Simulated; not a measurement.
Computed results, one entry a study.

## Quasi-harmonic thermodynamics of AgCl (Chlorargyrite, Fm-3m)

It takes space group Fm-3m (No. 225, cubic). Conventional cell: a = 5.545 Å, b = 5.545 Å, c = 5.545 Å, α = 90.00°, β = 90.00°, γ = 90.00°. Nearest to Ag lie 6 Cl at 2.77 Å. Nearest to Cl lie 6 Ag at 2.77 Å. Farther neighbours and most contacts between anions are not listed.

```
Ag Cl
1.0
     0.00000    2.77264    2.77264
     2.77264    0.00000    2.77264
     2.77264    2.77264    0.00000
Ag Cl
1 1
Direct
  0.00000 0.00000 0.00000
  0.50000 0.50000 0.50000
```

| Property | Result |
| --- | --- |
| method | DFT r2SCAN, scalar-relativistic, plane waves, PAW |
| program | unnamed code |
| settings of one run | cutoff 580 eV, 8×8×8 k-mesh, fixed occupations, search for lower states off, highest temperature 500 K, menu sort level, 4×4×4 q-mesh, PAW set soft 2 |
| cost | 4 runs, 1.9 h in all on 4 threads of Arm Neoverse V1, shared host (the runs of this entry) |
| notes | The database entry behind the starting cell differs from later determinations by our own check (an axis about 1.4 % short against later determinations). The program’s warnings: thermal expansion settings. Between 298.15 and 450 K the bulk modulus falls by 71 % and the Grüneisen parameter grows; in this range the quasi-harmonic approximation, which lacks anharmonicity at fixed volume, tends to overshoot. |
| settings of these figures | r2SCAN, 580 eV, k 8×8×8, q 4×4×4 |
| volume expansion coefficient at 298 K | 140.0 1e-6/K |
| C_P at 298 K | 27.05 J/mol-atom/K |
| entropy at 298 K | 49.65 J/mol-atom/K |
| isothermal bulk modulus at 298 K | 33.79 GPa |
| Grüneisen parameter at 298 K | 2.563 |
| volume at 298 K | 22.00 Å³/atom |
| principal linear expansion coefficients at 298 K | 46.66, 46.66, 46.66 1e-6/K |

Near room temperature AgCl (Chlorargyrite) expands by 140 × 10⁻⁶/K in volume by r2SCAN, with C_P = 27.1 J/(mol K) per mole of atoms and B_T = 33.8 GPa. At some temperatures (first at 425 K) the program's own estimate of the fit error is large against the linear coefficients, so those rows are unreliable.

[Logs are printed without paths, hosts, clocks, repeated set-up lines and the standing remarks that a program may print on its own settings, such as how far it seeks lower states.]

[Hosts, paths, dates, database ids (printed as entryN), source tags and the programs' standing remarks are cut or masked in the printed files.]

[A step with changed settings may run another functional than the one named; its input shows which.]
